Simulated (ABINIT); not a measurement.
# Cl (Cmce): a self-consistent loop beyond G0W0, cycle by cycle, part 2 of 3

Aim: iterate the self-energy on Cl (Cmce) and follow the gap from cycle to cycle.

ABINIT 10.8.3; PBE and many-body steps on it, plane waves. Known limits of the many-body steps: not at the basis limit; coarse k mesh.

So far. Step 4 (G0W0): The gap on the mesh goes from 2.47 eV to 5.64 eV, a correction of +3.17 eV. Step 5 (QSGW, cycle 1): Against G0W0 in ABINIT (4×4×2 mesh, 101 bands, screening to 108.8 eV, Godby-Needs plasmon pole), the gap moves by +0.680 eV.

### 6. Screening, 4×4×2 mesh, 101 bands, screening to 108.8 eV

This step: RPA screening on PBE, plane waves, norm-conserving pseudopotentials.

run.abi reads:

```
acell 3*1.0 Angstrom
rprim 
  3.145000000000 -2.250000000000 0.000000000000
  3.145000000000 2.250000000000 0.000000000000
  0.000000000000 0.000000000000 8.210000000000
ntypat 1
znucl 17
natom 4
typat 1 1 1 1
xred 
  0.870000000000 0.130000000000 0.100000000000
  0.630000000000 0.370000000000 0.600000000000
  0.130000000000 0.870000000000 0.900000000000
  0.370000000000 0.630000000000 0.400000000000
pp_dirpath "pseudos"
pseudos "Cl.upf"
ecut 25
ngkpt 4 4 2
nshiftk 1
shiftk 0 0 0
kptopt 1
chksymbreak 0
istwfk *1
occopt 1
irdwfk 1
optdriver 3
nband 101
ecuteps 4
inclvkb 2
awtr 1
symchi 1
gwcalctyp 28
mbpt_sciss 3.992 eV
nqptdm 1
qptdm 
  0 0 0
indata_prefix "in"
outdata_prefix "out"
tmpdata_prefix "tmp"
```

Command:

```console
$ OMP_NUM_THREADS=1 mpirun -n 4 abinit run.abi > log
```

The program printed:

```text
.Version 10.8.3 of ABINIT. v10.8.2 released Aug 2026.

 Symmetries : space group Cm c a (# 64); Bravais oC (1-face-center ortho.)
[... echo of the input left out ...]
== DATASET  1 ==================================================================
-   mpi_nproc: 4, omp_nthreads: 1 (-1 if OMP is not activated)

--- !DatasetInfo
iteration_state: {dtset: 1, }
dimensions: {natom: 4, nkpt: 14, mband: 101, nsppol: 1, nspinor: 1, nspden: 1, mpw: 4726, }
cutoff_energies: {ecut:  25.0, pawecutdg:  -1.0, }
electrons: {nelect:   2.80000000E+01, charge:   0.00000000E+00, occopt:   1.00000000E+00, tsmear:   1.00000000E-02, }

 SCREENING: Calculation of the susceptibility and dielectric matrices

 Based on a program developped by R.W. Godby, V. Olevano, G. Onida, and L. Reining.
 Incorporated in ABINIT by V. Olevano, G.-M. Rignanese, and M. Torrent.
.Using double precision arithmetic ; gwpc =  8

[... cell and pseudopotentials left out ...]
--------------------------------------------------------------------------------

 ==== K-mesh for the wavefunctions ====
 Number of points in the irreducible wedge :    14
[... list of points left out ...]
 Together with  8 symmetry operations and time-reversal symmetry
 yields    32 points in the full Brillouin Zone.

 ==== Q-mesh for the screening function ====
 Number of points in the irreducible wedge :    14
[... list of points left out ...]
 Together with  8 symmetry operations and time-reversal symmetry
 yields    32 points in the full Brillouin Zone.

 setmesh: FFT mesh size selected  =    24x   24x   50
          total number of points  =        28800

 vcoul_init : cutoff-mode = AUXILIARY_FUNCTION
 q-points for optical limit:   1
     1)      0.000010    0.000020    0.000030

 Dielectric matrix will be calculated only for some
 selected q points provided by the user through the input variables
 nqptdm and qptdm

- screening: taking advantage of time-reversal symmetry
- Maximum band index for partially occupied states nbvw = 14
- Remaining bands to be divided among processors   nbcw = 87
- Number of bands treated by each node ~21

 rdqps: reading QP wavefunctions of the previous step
        looking for file in_QPS
 file not found, 1st iteration initialized with KS eigenelements

 screening : performing a first self-consistency
 update of the energies in W by a scissor operator
 applying a scissor operator of [eV] :   3.992

 Number of electrons calculated from density =   28.0000; Expected =   28.0000
 average of density, n =  0.035710
 r_s =    1.8838
 omega_plasma =   18.2284 [eV]

 calculating chi0 at frequencies [eV] :
  1    0.000000E+00    0.000000E+00
  2    0.000000E+00    1.822838E+01

--------------------------------------------------------------------------------
  q-point number  1        q = ( 0.000000, 0.000000, 0.000000) [r.l.u.]
--------------------------------------------------------------------------------
[... chi0 elements left out ...]
 For q-point:  0.000010 0.000020 0.000030
  dielectric constant =   2.2032
  dielectric constant without local fields =   2.5925

  Average fulfillment of the sum rule on Im[epsilon] for q-point    1 :     82.12  [%]
[... wings left out ...]
== END DATASET(S) ==============================================================
================================================================================

 -outvars: echo values of variables after computation  --------
           etotal      0.0000000000E+00
            nband         101
             nkpt          14
          spgroup          64
 [... the other variables as echoed above ...]

 Calculation completed.
```

Wall time 23 s (4 MPI ranks of Intel Xeon Platinum 8259CL at 2.50GHz (Skylake/Cascade Lake), shared host); peak memory 1.4 GiB.

This step gave:

- ε∞ with local fields, on this mesh, along the program's q direction: 2.203
- the same without local fields: 2.592
- plasma frequency: 18.23 eV
- plane waves in the screening matrix: 299

This screening uses the functional's bands under a rigid shift, the mean opening of the cycle before.

### 7. Screening, 4×4×2 mesh, 101 bands, screening to 108.8 eV

This step: RPA screening on PBE from quasiparticle energies and orbitals, plane waves, norm-conserving pseudopotentials.

run.abi, as its differences from that of step 6:

```diff
@@ -31,7 +31,19 @@
 symchi 1
+irdqps 1
 gwcalctyp 28
-mbpt_sciss 3.992 eV
-nqptdm 1
+nqptdm 13
 qptdm 
-  0 0 0
+  0.2500000000 0.0000000000 0.0000000000
+  0.5000000000 0.0000000000 0.0000000000
+  0.2500000000 0.2500000000 0.0000000000
+  0.5000000000 0.2500000000 0.0000000000
+  -0.2500000000 0.2500000000 0.0000000000
+  0.5000000000 0.5000000000 0.0000000000
+  0.0000000000 0.0000000000 0.5000000000
+  0.2500000000 0.0000000000 0.5000000000
+  0.5000000000 0.0000000000 0.5000000000
+  0.2500000000 0.2500000000 0.5000000000
+  0.5000000000 0.2500000000 0.5000000000
+  -0.2500000000 0.2500000000 0.5000000000
+  0.5000000000 0.5000000000 0.5000000000
 indata_prefix "in"
```

mrgscr.stdin reads:

```
2
merged
q0_SCR
out_SCR
1
```

Command:

```console
$ OMP_NUM_THREADS=1 mpirun -n 4 abinit run.abi > log; mrgscr < mrgscr.stdin
```

The program printed:

```text
.Version 10.8.3 of ABINIT. v10.8.2 released Aug 2026.

 Symmetries : space group Cm c a (# 64); Bravais oC (1-face-center ortho.)
[... echo of the input left out ...]
== DATASET  1 ==================================================================
-   mpi_nproc: 4, omp_nthreads: 1 (-1 if OMP is not activated)

--- !DatasetInfo
iteration_state: {dtset: 1, }
dimensions: {natom: 4, nkpt: 14, mband: 101, nsppol: 1, nspinor: 1, nspden: 1, mpw: 4726, }
cutoff_energies: {ecut:  25.0, pawecutdg:  -1.0, }
[...]
q-point number  1        q = ( 0.250000, 0.000000, 0.000000) [r.l.u.]
--------------------------------------------------------------------------------
[... chi0 elements left out ...]
  Average fulfillment of the sum rule on Im[epsilon] for q-point    2 :     81.24  [%]

--------------------------------------------------------------------------------
  q-point number  2        q = ( 0.500000, 0.000000, 0.000000) [r.l.u.]
--------------------------------------------------------------------------------
[... chi0 elements left out ...]
  Average fulfillment of the sum rule on Im[epsilon] for q-point    3 :     74.19  [%]

 [... 11 further q-points ...]
```

It took 1.9 min on 4 MPI ranks; peak memory 1.3 GiB; 7.5 min of CPU time.

This step gave:

| Quantity | Value |
| --- | --- |
| plasma frequency | 18.23 eV |
| plane waves in the screening matrix | 299 |

This screening reads the quasiparticle levels of the cycle before.

### 8. QSGW, cycle 2

The corrected levels of the last cycle go back in.

This step: QSGW on PBE, plane waves, norm-conserving pseudopotentials.

run.abi, as its differences from that of step 7:

```diff
@@ -25,12 +25,10 @@
 irdwfk 1
-optdriver 3
+optdriver 4
 nband 101
-ecuteps 4
-inclvkb 2
-awtr 1
-symchi 1
-irdqps 1
 gwcalctyp 28
-nqptdm 13
-qptdm 
+ecutsigx 25
+symsigma 0
+nkptgw 14
+kptgw 
+  0.0000000000 0.0000000000 0.0000000000
   0.2500000000 0.0000000000 0.0000000000
@@ -48,2 +46,22 @@
   0.5000000000 0.5000000000 0.5000000000
+bdgw 
+  5 20
+  5 20
+  5 20
+  5 20
+  5 20
+  5 20
+  5 20
+  5 20
+  5 20
+  5 20
+  5 20
+  5 20
+  5 20
+  5 20
+ecuteps 4
+irdscr 1
+ppmodel 1
+irdqps 1
+rhoqpmix 0.3
 indata_prefix "in"
```

Command:

```console
$ OMP_NUM_THREADS=1 mpirun -n 4 abinit run.abi > log
```

The program printed:

```text
.Version 10.8.3 of ABINIT. v10.8.2 released Aug 2026.

 Symmetries : space group Cm c a (# 64); Bravais oC (1-face-center ortho.)
[... echo of the input left out ...]
== DATASET  1 ==================================================================
-   mpi_nproc: 4, omp_nthreads: 1 (-1 if OMP is not activated)

--- !DatasetInfo
iteration_state: {dtset: 1, }
dimensions: {natom: 4, nkpt: 14, mband: 101, nsppol: 1, nspinor: 1, nspden: 1, mpw: 4726, }
cutoff_energies: {ecut:  25.0, pawecutdg:  -1.0, }
[...]
.  kptgw no:  3; Maximum DeltaE = (  -0.436   0.000) for band index:  5
[...]
.  kptgw no: 13; Maximum DeltaE = (   0.285  -0.000) for band index:  4
.  kptgw no: 14; Maximum DeltaE = (  -0.422  -0.001) for band index:  6

== END DATASET(S) ==============================================================
================================================================================

 -outvars: echo values of variables after computation  --------
           etotal      0.0000000000E+00
            nband         101
             nkpt          14
          spgroup          64
 [... the other variables as echoed above ...]

 Calculation completed.
```

Wall time 11 min (4 MPI ranks); peak memory 2.3 GiB; 42 min of CPU time.

This step gave:

- quasiparticle gap on the mesh: 6.995 eV
- gap of the density functional on the mesh: 2.469 eV
- k of the valence top: 0.5, 0, 0.5
- k of the conduction bottom: 0.25, 0, 0
- least direct quasiparticle gap on the computed points: 7.150 eV

Against the cycle before, the gap moves by +0.678 eV.

### 9. Screening, 4×4×2 mesh, 101 bands, screening to 108.8 eV

This step: RPA screening on PBE, plane waves, norm-conserving pseudopotentials.

run.abi reads:

```
acell 3*1.0 Angstrom
rprim 
  3.145000000000 -2.250000000000 0.000000000000
  3.145000000000 2.250000000000 0.000000000000
  0.000000000000 0.000000000000 8.210000000000
ntypat 1
znucl 17
natom 4
typat 1 1 1 1
xred 
  0.870000000000 0.130000000000 0.100000000000
  0.630000000000 0.370000000000 0.600000000000
  0.130000000000 0.870000000000 0.900000000000
  0.370000000000 0.630000000000 0.400000000000
pp_dirpath "pseudos"
pseudos "Cl.upf"
ecut 25
ngkpt 4 4 2
nshiftk 1
shiftk 0 0 0
kptopt 1
chksymbreak 0
istwfk *1
occopt 1
irdwfk 1
optdriver 3
nband 101
ecuteps 4
inclvkb 2
awtr 1
symchi 1
gwcalctyp 28
mbpt_sciss 4.642 eV
nqptdm 1
qptdm 
  0 0 0
indata_prefix "in"
outdata_prefix "out"
tmpdata_prefix "tmp"
```

The program printed:

```text
.Version 10.8.3 of ABINIT. v10.8.2 released Aug 2026.

 Symmetries : space group Cm c a (# 64); Bravais oC (1-face-center ortho.)
[... echo of the input left out ...]
== DATASET  1 ==================================================================
-   mpi_nproc: 4, omp_nthreads: 1 (-1 if OMP is not activated)

--- !DatasetInfo
iteration_state: {dtset: 1, }
dimensions: {natom: 4, nkpt: 14, mband: 101, nsppol: 1, nspinor: 1, nspden: 1, mpw: 4726, }
cutoff_energies: {ecut:  25.0, pawecutdg:  -1.0, }
[...]
[... chi0 elements left out ...]
 For q-point:  0.000010 0.000020 0.000030
  dielectric constant =   2.1495
  dielectric constant without local fields =   2.5138

  Average fulfillment of the sum rule on Im[epsilon] for q-point    1 :     84.71  [%]
[... wings left out ...]
== END DATASET(S) ==============================================================
================================================================================

 -outvars: echo values of variables after computation  --------
           etotal      0.0000000000E+00
            nband         101
             nkpt          14
          spgroup          64
 [... the other variables as echoed above ...]

 Calculation completed.
```

The job ended after 23 s (4 MPI ranks; peak memory 1.3 GiB; 91 s of CPU time).

Numbers from this step:

| Quantity | Value |
| --- | --- |
| ε∞ with local fields, on this mesh, along the program's q direction | 2.150 |
| the same without local fields | 2.514 |
| plasma frequency | 18.23 eV |
| plane waves in the screening matrix | 299 |

This screening uses the functional's bands under a rigid shift, the mean opening of the cycle before.

### 10. Screening, 4×4×2 mesh, 101 bands, screening to 108.8 eV

This step: RPA screening on PBE from quasiparticle energies and orbitals, plane waves, norm-conserving pseudopotentials.

run.abi, as its differences from that of step 9:

```diff
@@ -31,7 +31,19 @@
 symchi 1
+irdqps 1
 gwcalctyp 28
-mbpt_sciss 4.642 eV
-nqptdm 1
+nqptdm 13
 qptdm 
-  0 0 0
+  0.2500000000 0.0000000000 0.0000000000
+  0.5000000000 0.0000000000 0.0000000000
+  0.2500000000 0.2500000000 0.0000000000
+  0.5000000000 0.2500000000 0.0000000000
+  -0.2500000000 0.2500000000 0.0000000000
+  0.5000000000 0.5000000000 0.0000000000
+  0.0000000000 0.0000000000 0.5000000000
+  0.2500000000 0.0000000000 0.5000000000
+  0.5000000000 0.0000000000 0.5000000000
+  0.2500000000 0.2500000000 0.5000000000
+  0.5000000000 0.2500000000 0.5000000000
+  -0.2500000000 0.2500000000 0.5000000000
+  0.5000000000 0.5000000000 0.5000000000
 indata_prefix "in"
```

mrgscr.stdin is that of step 7.

Command:

```console
$ OMP_NUM_THREADS=1 mpirun -n 4 abinit run.abi > log; mrgscr < mrgscr.stdin
```

The program printed:

```text
.Version 10.8.3 of ABINIT. v10.8.2 released Aug 2026.

 Symmetries : space group Cm c a (# 64); Bravais oC (1-face-center ortho.)
[... echo of the input left out ...]
== DATASET  1 ==================================================================
-   mpi_nproc: 4, omp_nthreads: 1 (-1 if OMP is not activated)

--- !DatasetInfo
iteration_state: {dtset: 1, }
dimensions: {natom: 4, nkpt: 14, mband: 101, nsppol: 1, nspinor: 1, nspden: 1, mpw: 4726, }
cutoff_energies: {ecut:  25.0, pawecutdg:  -1.0, }
[...]
q-point number  1        q = ( 0.250000, 0.000000, 0.000000) [r.l.u.]
--------------------------------------------------------------------------------
[... chi0 elements left out ...]
  Average fulfillment of the sum rule on Im[epsilon] for q-point    2 :     83.19  [%]

--------------------------------------------------------------------------------
  q-point number  2        q = ( 0.500000, 0.000000, 0.000000) [r.l.u.]
--------------------------------------------------------------------------------
[... chi0 elements left out ...]
  Average fulfillment of the sum rule on Im[epsilon] for q-point    3 :     75.73  [%]

 [... 11 further q-points ...]
```

Elapsed: 2 min, on 4 MPI ranks; peak memory 1.3 GiB.

Numbers from this step:

```
plasma frequency                    : 18.23 eV
plane waves in the screening matrix : 299
```

This screening reads the quasiparticle levels of the cycle before.

### 11. QSGW, cycle 3

This step: QSGW on PBE, plane waves, norm-conserving pseudopotentials.

run.abi, as its differences from that of step 10:

```diff
@@ -25,12 +25,10 @@
 irdwfk 1
-optdriver 3
+optdriver 4
 nband 101
-ecuteps 4
-inclvkb 2
-awtr 1
-symchi 1
-irdqps 1
 gwcalctyp 28
-nqptdm 13
-qptdm 
+ecutsigx 25
+symsigma 0
+nkptgw 14
+kptgw 
+  0.0000000000 0.0000000000 0.0000000000
   0.2500000000 0.0000000000 0.0000000000
@@ -48,2 +46,22 @@
   0.5000000000 0.5000000000 0.5000000000
+bdgw 
+  5 20
+  5 20
+  5 20
+  5 20
+  5 20
+  5 20
+  5 20
+  5 20
+  5 20
+  5 20
+  5 20
+  5 20
+  5 20
+  5 20
+ecuteps 4
+irdscr 1
+ppmodel 1
+irdqps 1
+rhoqpmix 0.3
 indata_prefix "in"
```

Command:

```console
$ OMP_NUM_THREADS=1 mpirun -n 4 abinit run.abi > log
```

The program printed:

```text
.Version 10.8.3 of ABINIT. v10.8.2 released Aug 2026.

 Symmetries : space group Cm c a (# 64); Bravais oC (1-face-center ortho.)
[... echo of the input left out ...]
== DATASET  1 ==================================================================
-   mpi_nproc: 4, omp_nthreads: 1 (-1 if OMP is not activated)

--- !DatasetInfo
iteration_state: {dtset: 1, }
dimensions: {natom: 4, nkpt: 14, mband: 101, nsppol: 1, nspinor: 1, nspden: 1, mpw: 4726, }
cutoff_energies: {ecut:  25.0, pawecutdg:  -1.0, }
[...]
.  kptgw no:  3; Maximum DeltaE = (   0.058  -0.000) for band index:  4
[...]
.  kptgw no: 13; Maximum DeltaE = (   0.058   0.000) for band index:  3
.  kptgw no: 14; Maximum DeltaE = (  -0.064   0.000) for band index:  6

== END DATASET(S) ==============================================================
================================================================================

 -outvars: echo values of variables after computation  --------
           etotal      0.0000000000E+00
            nband         101
             nkpt          14
          spgroup          64
 [... the other variables as echoed above ...]

 Calculation completed.
```

Wall time 10 min (4 MPI ranks); peak memory 2.3 GiB.

Numbers from this step:

| Quantity | Value |
| --- | --- |
| quasiparticle gap on the mesh | 7.145 eV |
| gap of the density functional on the mesh | 2.469 eV |
| k of the valence top | 0.5, 0, 0.5 |
| k of the conduction bottom | 0.25, 0, 0 |
| least direct quasiparticle gap on the computed points | 7.293 eV |

Against the cycle before, the gap moves by +0.150 eV.

### 12. Screening, 4×4×2 mesh, 101 bands, screening to 108.8 eV

This step: RPA screening on PBE, plane waves, norm-conserving pseudopotentials.

run.abi reads:

```
acell 3*1.0 Angstrom
rprim 
  3.145000000000 -2.250000000000 0.000000000000
  3.145000000000 2.250000000000 0.000000000000
  0.000000000000 0.000000000000 8.210000000000
ntypat 1
znucl 17
natom 4
typat 1 1 1 1
xred 
  0.870000000000 0.130000000000 0.100000000000
  0.630000000000 0.370000000000 0.600000000000
  0.130000000000 0.870000000000 0.900000000000
  0.370000000000 0.630000000000 0.400000000000
pp_dirpath "pseudos"
pseudos "Cl.upf"
ecut 25
ngkpt 4 4 2
nshiftk 1
shiftk 0 0 0
kptopt 1
chksymbreak 0
istwfk *1
occopt 1
irdwfk 1
optdriver 3
nband 101
ecuteps 4
inclvkb 2
awtr 1
symchi 1
gwcalctyp 28
mbpt_sciss 4.788 eV
nqptdm 1
qptdm 
  0 0 0
indata_prefix "in"
outdata_prefix "out"
tmpdata_prefix "tmp"
```

The program printed:

```text
.Version 10.8.3 of ABINIT. v10.8.2 released Aug 2026.

 Symmetries : space group Cm c a (# 64); Bravais oC (1-face-center ortho.)
[... echo of the input left out ...]
== DATASET  1 ==================================================================
-   mpi_nproc: 4, omp_nthreads: 1 (-1 if OMP is not activated)

--- !DatasetInfo
iteration_state: {dtset: 1, }
dimensions: {natom: 4, nkpt: 14, mband: 101, nsppol: 1, nspinor: 1, nspden: 1, mpw: 4726, }
cutoff_energies: {ecut:  25.0, pawecutdg:  -1.0, }
[...]
[... chi0 elements left out ...]
 For q-point:  0.000010 0.000020 0.000030
  dielectric constant =   2.1382
  dielectric constant without local fields =   2.4973

  Average fulfillment of the sum rule on Im[epsilon] for q-point    1 :     85.29  [%]
[... wings left out ...]
== END DATASET(S) ==============================================================
================================================================================

 -outvars: echo values of variables after computation  --------
           etotal      0.0000000000E+00
            nband         101
             nkpt          14
          spgroup          64
 [... the other variables as echoed above ...]

 Calculation completed.
```

Elapsed: 32 s, on 4 MPI ranks; peak memory 1.4 GiB; 2.1 min of CPU time.

Numbers from this step:

```
ε∞ with local fields, on this mesh, along the program's q direction : 2.138
the same without local fields                                       : 2.497
plasma frequency                                                    : 18.23 eV
plane waves in the screening matrix                                 : 299
```

This screening uses the functional's bands under a rigid shift, the mean opening of the cycle before.

[end of part 2 of 3]

[Paths, hosts, dates, memory and timing lines, banners, echoed tables and standing remarks are left out of the program output.]

[Logs are printed without paths, hosts, clocks, repeated set-up lines and the standing remarks that a program may print on its own settings, such as how far it seeks lower states.]

[Runs of the session that timed out or met a known fault of the program may be left out.]

[Hosts, paths, dates, database ids (printed as entryN), source tags and the programs' standing remarks are cut or masked in the printed files.]

[G0W0 gaps are taken among the corrected bands and points alone; a level outside them can change the order at an edge.]

[Where the unnamed code stands beside ABINIT at settings called matched, ABINIT's density can come from a denser mesh and the files from another edition; pairs whose starting gaps differed by over 0.03 eV were left out, so agreement reads better than it is.]
